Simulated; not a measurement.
Records of electronic-structure calculations.

```
Effective band structure of SmIr2Si2
1.0
     4.15611    0.00000    0.00000
     0.00000    4.15611    0.00000
     0.00000    0.00000    9.81187
Ir Sm Si
4 2 4
Direct
  0.50000 0.00000 0.37298
  0.00000 0.50000 0.62702
  0.50000 0.50000 0.00000
  0.00000 0.00000 0.00000
  0.50000 0.00000 0.74471
  0.00000 0.50000 0.25529
  0.50000 0.00000 0.12998
  0.00000 0.50000 0.87002
  0.50000 0.50000 0.50000
  0.00000 0.00000 0.50000
# method: DFT, LDA+U, plane-wave PAW, default files, scalar-relativistic
# program: unnamed code
# settings: cutoff 420 eV, 8×8×4 k-mesh, Fermi-Dirac occupations, smearing width 0.05 eV, collinear spin, photon energies (21.2, 60, 1253.6, 1486.7, 5950) eV, gaussian fwhm 0.1 eV, lorentzian fwhm at zero 0.05 eV, lorentzian slope 0.08 eV per eV, sample temperature 20 K, light linear, emission gaussian fwhm 0.5 eV, DOS k mesh 12×12×6, DOS method tetrahedron, spectral half width 0.2 eV, supercell matrix ([0, 1, 1], [1, 0, 1], [1, 1, 0]), paw, starting moments 0.6 0.6 0.6 0.6 5 5 0 0 0 0 μB
# cost: 1 run, 12 min in all on 4 threads of Intel Xeon Platinum 8259CL at 2.50GHz (Skylake/Cascade Lake), shared host (the runs of this entry)
# notes: In doubt: a part-filled 4f shell, where there is one, can sit in one of many states, so energies may not be the lowest and differences between runs may mislead; derivatives with an open 4f shell can jump between states, which bears on forces and vibrations. The run is spin-polarised, with a total moment of 11.97 μB a cell (absolute 12.10). The program’s warnings: filled band counts differ across k points, given moment on shells and moment headroom below auto. Band theory can’t give the multiplets or the screened and unscreened peaks that open f shells show in photoemission, so the f part is a rough guide. [rest of the remark cut]
# least gap of the main run, on its meshes and path: under 0.05 eV or none
# weight of the stored levels near the edges (6 eV each way at most) held by levels of under half a state: 3 %, in 1.1 levels a point
# strongest listed peak within 13 eV of the zero, at 1486.7 eV: 1.0 eV binding, mostly Sm 4f
# strongest listed peak within 13 eV of the zero, at 21.2 eV: 2.4 eV binding, mostly Ir 5d
# Ir 5d centre of the filled part: -3.34 eV (8.1 states an atom)
```

[Logs are printed without paths, hosts, clocks, repeated set-up lines and the standing remarks that a program may print on its own settings, such as how far it seeks lower states.]

[Hosts, paths, dates, database ids (printed as entryN), source tags and the programs' standing remarks are cut or masked in the printed files.]

[Maps of the electrostatic potential energy from the program leave out the sawtooth potential of an applied field or a dipole correction, so their vacuum need not be flat; work functions include it.]
